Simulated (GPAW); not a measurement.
## Optical response of TlCl

Wanted: where TlCl starts to absorb, how strongly, and its refractive index. The cell comes from an older database entry, whose edges can differ from later determinations, mostly by under a per cent.

Program: GPAW 26.7.0. Level of theory: DFT, PBE, plane-wave PAW (GPAW data sets), scalar-relativistic, RPA, optical limit. Results are calculated unless marked as measured.

The database entry behind the starting cell differs from later determinations by our own check (0.1 to 0.3 % short, probably kX units), so it need not match the best structure at ambient conditions.

**1. The starting structure**

The structure is cubic, space group Pm-3m (No. 221). Conventional cell: a = 3.834 Å, b = 3.834 Å, c = 3.834 Å, α = 90.00°, β = 90.00°, γ = 90.00°. Nearest to Tl lie 8 Cl at 3.32 Å. Cl has 8 Tl at 3.32 Å nearest. Farther neighbours and most contacts between anions are not listed.

Coordinates:

```
Tl Cl
1.0
     3.83400    0.00000    0.00000
     0.00000    3.83400    0.00000
     0.00000    0.00000    3.83400
Tl Cl
1 1
Cartesian
  0.0000 0.0000 0.0000
  1.9170 1.9170 1.9170
```

**2. Bands for the response**

At the fixed density, many empty bands are solved on the mesh of the response, since the spectrum sums over them.

This step: DFT, PBE, plane-wave PAW (GPAW data sets), scalar-relativistic, bands at fixed density (GPAW 26.7.0).

nscf.py reads:

```python
from ase.dft.bandgap import bandgap
from gpaw import GPAW, FermiDirac

calc = GPAW('gs.gpw').fixed_density(kpts={'size': (9, 9, 9), 'gamma': True}, nbands=58, convergence={'bands': 52},
                                    occupations=FermiDirac(0.001), txt='nscf.txt')
print('gap (eV)', bandgap(calc, output=None)[0])
print('direct gap (eV)', bandgap(calc, direct=True, output=None)[0])
print('top band over the Fermi level (eV)', min(calc.get_eigenvalues(kpt=k)[51] for k in range(len(calc.get_ibz_k_points()))) - calc.get_fermi_level())
calc.write('full.gpw', mode='all')
```

Run with:

```bash
$ OMP_NUM_THREADS=1 python nscf.py
```

Numbers of over 12 decimals in the logs are rounded to 6 here.

Log:

```text
Diagonalizing LCAO Hamiltonian
Converting LCAO to pw mode
convergence criteria:
- Maximum integral of absolute [eigenst]ate change: 4e-08 eV^2 / valence electron
maximum number of iterations: 150

SCF iterations
|iter     |      energy | eigst |  dens |
|iter:   1||             | +3.86 |       |
|iter:   2||             | +2.61 |       |
|iter:   3||             | +1.55 |       |
|iter:   4||             | +0.30 |       |
|iter:   5||             | -0.68 |       |
|iter:   6||             | -1.67 |       |
|iter:   7||             | -2.46 |       |
|iter:   8||             | -3.42 |       |
|iter:   9||             | -4.20 |       |
|iter:  10||             | -5.14 |       |
|iter:  11||             | -5.91 |       |
|iter:  12||             | -6.69 |       |
|iter:  13||             | -7.26 |       |
|iter:  14||             | -7.61c|       |
SCF steps: 14
  __  _  _
 | _ |_)|_||  |
 |__||  | ||/\| - 26.7.0

Versions:
  Python: 3.12.14
  ASE:    3.29.0
  Numpy:  2.5.5
  Scipy:  1.18.1
  Libxc:  7.0.0

Input parameters:
  mode=PW(ecut=500.0),
  convergence={'bands': 52},
  gpts=array([20, 20, 20]),
  kpts=MonkhorstPack(size=(9, 9, 9), gamma=True),
  maxiter=150,
  nbands=58,
  occupations=Occupations(name='fermi-dirac', width=0.001, fixmagmom=False),
  parallel={},
  xc=XC(name='PBE')

--- standard output ---
gap (eV) 2.320636
direct gap (eV) 2.320636
top band over the Fermi level (eV) 40.104066
```

Elapsed: 52 s, on 1 thread of Arm Neoverse V1, shared host; peak memory 0.2 GiB.

This step gave:

- gap on the k-mesh: 2.321 eV
- direct gap on the mesh: 2.321 eV

**3. Dielectric function, RPA**

Transitions between filled and empty bands, summed over the zone, give the optical response, so mesh, band count and broadening shape it.

The induced potential is part of this response.

This step: DFT, PBE, plane-wave PAW (GPAW data sets), scalar-relativistic, RPA, optical limit (GPAW 26.7.0).

df.py reads:

```python
from gpaw.response.df import DielectricFunction

df = DielectricFunction('full.gpw', frequencies={'type': 'nonlinear', 'domega0': 0.03, 'omega2': 8},
                        ecut=50,
                        eta=0.15,
                        nbands=52,
                        txt='df.txt')
for direction in ['x']:
    df.get_dielectric_function(xc='RPA', direction=direction, filename=f'df_{direction}.csv')
```

Run with:

```bash
$ OMP_NUM_THREADS=1 python df.py
```

Log:

```text
Using integrator: PointIntegrator
NonLinearFrequencyDescriptor(from 0.000 to 58.017 eV, 484 points)
Nonperiodic BCs:  [False False False]
Using integrator: PointIntegrator
NonLinearFrequencyDescriptor(from 0.000 to 58.017 eV, 484 points)
Nonperiodic BCs:  [False False False]

Calculating chi0 body with:
    Ground state adapter containing:
    Number of spins: 1
    Number of kpoints: 729
    Number of irreducible kpoints: 35
    Number of completely occupied states: 10
    Number of partially occupied states: 10

    Linear response parametrization:
    q_c: [0.0, 0.0, 0.0]
    Number of frequency points: 484
    Planewave cutoff: 50.0
    Number of bands: 52
    Number of planewaves: 33
    Broadening (eta): 0.15

Integrating chi0 body.

Symmetries of q_c:
    Direct symmetries (Uq -> q): 48
    Indirect symmetries (TUq -> q): 0
In total 48 allowed symmetries.

35 groups of equivalent kpoints. 95.198903% reduction.

Integral kind: spectral function

Calculating chi0 optical extensions with:
    Ground state adapter containing:
    Number of spins: 1
    Number of kpoints: 729
    Number of irreducible kpoints: 35
    Number of completely occupied states: 10
    Number of partially occupied states: 10

    Linear response parametrization:
    Number of frequency points: 484
    Planewave cutoff: 50.0
    Number of bands: 52
    Number of planewaves: 33
    Broadening (eta): 0.15
Integrating chi0 head and wings.

Symmetries of q_c:
    Direct symmetries (Uq -> q): 48
    Indirect symmetries (TUq -> q): 0
In total 48 allowed symmetries.

35 groups of equivalent kpoints. 95.198903% reduction.

Integral kind: spectral function wings
```

Run time: 7 s. Hardware: 1 thread; peak memory 0.24 GiB.

Read-outs, printed or worked out from the files:

- electronic dielectric constant ε∞, mean over x, y and z (by symmetry where fewer were run): 4.989
- main peak of Im epsilon, first axis: 5.342 eV

Some rows of df_x.csv (energy; Re and Im without local fields; Re and Im with them):

```text
0.000000, 5.764481, -0.000000, 4.989212, -0.000000
0.429336, 5.799071, 0.024620, 5.018674, 0.020982
0.878195, 5.915151, 0.054743, 5.117705, 0.046775
1.347938, 6.149419, 0.100210, 5.318360, 0.086115
1.840057, 6.604362, 0.203956, 5.711327, 0.177536
2.356191, 7.176803, 0.857708, 6.198559, 0.768550
2.898142, 7.059059, 1.651747, 6.044775, 1.494540
3.467895, 8.082021, 1.848113, 6.832305, 1.688622
4.067647, 8.858086, 5.504011, 7.330780, 4.740011
4.699832, 8.620798, 7.734880, 6.803337, 6.165663
5.367152, 1.105958, 11.627595, 1.566173, 9.607889
6.072622, -1.019766, 6.241089, -0.662134, 5.297420
6.819608, -0.170247, 4.335275, -0.052303, 3.351475
7.611886, 0.248225, 3.446899, 0.210273, 2.576173
8.453705, -1.055103, 2.666241, -0.534476, 2.126196
9.349861, 0.725323, 1.665132, 0.485106, 1.207297
10.305790, 0.491703, 2.548812, 0.676228, 1.623666
11.327680, -0.186671, 1.473101, 0.141168, 1.239932
12.422601, 0.637808, 1.368157, 0.596264, 1.126117
13.598673, 0.363368, 1.957366, 0.825337, 1.396234
```

Values under the direct gap are tails of Lorentzian lines. Table of Im ε, E ∥ x by photon energy; read off at these points:

| photon energy (eV) | Im ε, E ∥ x |
| --- | --- |
| 0.00 | 0 |
| 0.50 | 0.0247 |
| 1.00 | 0.0552 |
| 1.50 | 0.105 |
| 2.00 | 0.254 |
| 2.50 | 0.757 |
| 3.00 | 1.35 |
| 3.50 | 1.73 |
| 4.00 | 4.47 |
| 4.50 | 5.20 |
| 5.00 | 8.98 |
| 5.32 | 9.61 |
| 5.50 | 8.44 |
| 6.00 | 5.62 |
| 6.50 | 3.60 |
| 7.00 | 3.23 |
| 7.50 | 2.52 |
| 8.00 | 2.72 |
| 8.50 | 2.07 |
| 9.00 | 1.12 |
| 9.50 | 1.29 |
| 10.00 | 1.65 |
| 10.50 | 1.88 |
| 11.00 | 1.63 |
| 11.50 | 1.11 |
| 12.00 | 0.844 |
| 12.50 | 1.03 |
| 13.00 | 1.10 |
| 13.50 | 1.29 |

Table of Re ε, E ∥ x by photon energy:

photon energy (eV), Re ε, E ∥ x and a bar from the least value:
```
      0.0       4.99 #####################
      0.5       5.03 #####################
      1.0       5.16 #####################
      1.5       5.41 ######################
      2.0       5.92 ########################
      2.5       6.42 ##########################
      3.0       6.39 #########################
      3.5       7.00 ############################
      4.0       7.68 ##############################
      4.5       6.36 #########################
      5.0       5.35 ######################
      5.5      -0.28 ##
      6.0      -0.46 #
      6.5      -0.87 
      7.0      -0.12 ###
      7.5      -0.14 ###
      8.0      -0.21 ##
      8.5      -0.47 #
      9.0      -0.24 ##
      9.5       0.54 #####
     10.0       0.83 ######
     10.5       0.55 #####
     11.0       0.13 ####
     11.5       0.23 ####
     12.0       0.48 #####
     12.5       0.60 #####
     13.0       0.77 ######
     13.5       0.87 ######
```

The loss function −Im 1/ε at q → 0, E ∥ x has structure finer than the step of the table below, so its rows give means over 0.5 eV, whole bins alone (the curve runs from 0 to 14.0 eV). Peaks (eV: height): 9.09: 0.962, 11.87: 0.942, 12.50: 0.725.

Values under the direct gap are tails of Lorentzian lines. Loss function −Im 1/ε at q → 0, E ∥ x against energy loss; means over each step:

| energy loss (eV) | loss function −Im 1/ε at q → 0, E ∥ x |
| --- | --- |
| 0.5 | 9.8e-4 |
| 1.0 | 0.00209 |
| 1.5 | 0.00364 |
| 2.0 | 0.00823 |
| 2.5 | 0.0220 |
| 3.0 | 0.0380 |
| 3.5 | 0.0377 |
| 4.0 | 0.0559 |
| 4.5 | 0.0743 |
| 5.0 | 0.0838 |
| 5.5 | 0.125 |
| 6.0 | 0.185 |
| 6.5 | 0.260 |
| 7.0 | 0.304 |
| 7.5 | 0.360 |
| 8.0 | 0.360 |
| 8.5 | 0.444 |
| 9.0 | 0.776 |
| 9.5 | 0.672 |
| 10.0 | 0.518 |
| 10.5 | 0.519 |
| 11.0 | 0.637 |
| 11.5 | 0.846 |
| 12.0 | 0.829 |
| 12.5 | 0.661 |
| 13.0 | 0.611 |
| 13.5 | 0.550 |

Values under the direct gap are tails of Lorentzian lines. The Im ε, E ∥ x by photon energy; read off at these points:

| photon energy (eV) | without local fields | with local fields |
| --- | --- | --- |
| 0.00 | 0 | 0 |
| 0.50 | 0.0289 | 0.0247 |
| 1.00 | 0.0646 | 0.0552 |
| 1.50 | 0.122 | 0.105 |
| 2.00 | 0.289 | 0.254 |
| 2.50 | 0.852 | 0.757 |
| 3.00 | 1.51 | 1.35 |
| 3.50 | 1.90 | 1.73 |
| 4.00 | 5.18 | 4.47 |
| 4.50 | 6.19 | 5.20 |
| 5.00 | 11.6 | 8.98 |
| 5.32 | 11.8 | 9.61 |
| 5.50 | 9.75 | 8.44 |
| 6.00 | 6.72 | 5.62 |
| 6.50 | 4.26 | 3.60 |
| 7.00 | 4.01 | 3.23 |
| 7.50 | 3.20 | 2.52 |
| 8.00 | 3.44 | 2.72 |
| 8.50 | 2.60 | 2.07 |
| 9.00 | 1.16 | 1.12 |
| 9.50 | 1.82 | 1.29 |
| 10.00 | 2.52 | 1.65 |
| 10.50 | 2.65 | 1.88 |
| 11.00 | 1.92 | 1.63 |
| 11.50 | 1.32 | 1.11 |
| 12.00 | 1.11 | 0.844 |
| 12.50 | 1.37 | 1.03 |
| 13.00 | 1.64 | 1.10 |
| 13.50 | 1.90 | 1.29 |

Table of reflectivity at normal incidence, E ∥ x by photon energy; read off at these points:

photon energy (eV), reflectivity at normal incidence, E ∥ x (%) and a bar from the least value:
```
     0.00       14.6 #######
     0.50       14.7 #######
     1.00       15.1 ########
     1.50       15.9 ########
     2.00       17.4 ##########
     2.50       19.0 ###########
     3.00       19.4 ############
     3.50       21.3 #############
     4.00       26.4 ##################
     4.50       26.1 #################
     5.00       34.2 #########################
     5.50       40.1 ##############################
     6.00       34.7 #########################
     6.50       32.8 #######################
     7.00       25.8 #################
     7.32       27.8 ###################
     7.50       23.4 ###############
     8.00       24.9 ################
     8.50       26.4 ##################
     8.83       29.0 ####################
     9.00       22.8 ###############
     9.50        9.9 ###
    10.00       10.3 ###
    10.50       13.8 #######
    11.00       16.7 #########
    11.50       12.7 ######
    12.00        7.3 #
    12.50        7.3 #
    13.00        6.5 
    13.50        7.4 #
    13.86       11.6 #####
```

From ε follow the optical constants at some laser and lamp lines:

| wavelength (nm) | n | k | R (%) | 1/α |
| --- | --- | --- | --- | --- |
| 1550 | 2.26 | 0.009 | 14.9 | 13 µm |
| 1064 | 2.29 | 0.015 | 15.3 | 5.7 µm |
| 800 | 2.33 | 0.024 | 16.0 | 2.6 µm |
| 633 | 2.42 | 0.047 | 17.3 | 1.1 µm |
| 365 | 2.58 | 0.340 | 20.2 | 85 nm |
| 308 | 2.86 | 0.805 | 26.4 | 30 nm |
| 248 | 2.81 | 1.597 | 34.2 | 12 nm |

Below the direct gap, k and the depth come from the tails of the Lorentzian lines, not from transitions.

**4. Outcome**

| Property | Result |
| --- | --- |
| electronic dielectric constant ε∞, mean over x, y and z (by symmetry where fewer were run) (RPA) | 4.99 |
| main peak of Im epsilon, first axis | 5.34 eV |

In words: At this level (PBE, RPA) TlCl has ε∞ = 4.99 and n = 2.26 at 1550 nm, and Im ε peaks at 5.3 eV. On the mesh the gap is 2.32 eV and the least direct gap 2.32 eV. Local fields change the static value along x from 5.76 to 4.99 (-13 %). Distinct maxima of Im ε, read by a parabola through the highest points, lie at 2.79 eV (1.9), 5.34 eV (9.6), 7.82 eV (3.0) and 10.53 eV (1.9). Excitons and phonon-assisted transitions are missing; PBE gaps are as a rule too small, which pulls the onset down and ε∞ up, while the missing spin-orbit coupling works the other way with such heavy atoms. Spin-orbit coupling is left out although heavy atoms are present. The sum runs over mesh points, so small or evenly spaced maxima can still be ripples of the mesh.

[Machine, clock and banner lines and Python warnings are left out of the logs.]

[Logs are printed without paths, hosts, clocks, repeated set-up lines and the standing remarks that a program may print on its own settings, such as how far it seeks lower states.]

[Hosts, paths, dates, database ids (printed as entryN), source tags and the programs' standing remarks are cut or masked in the printed files.]
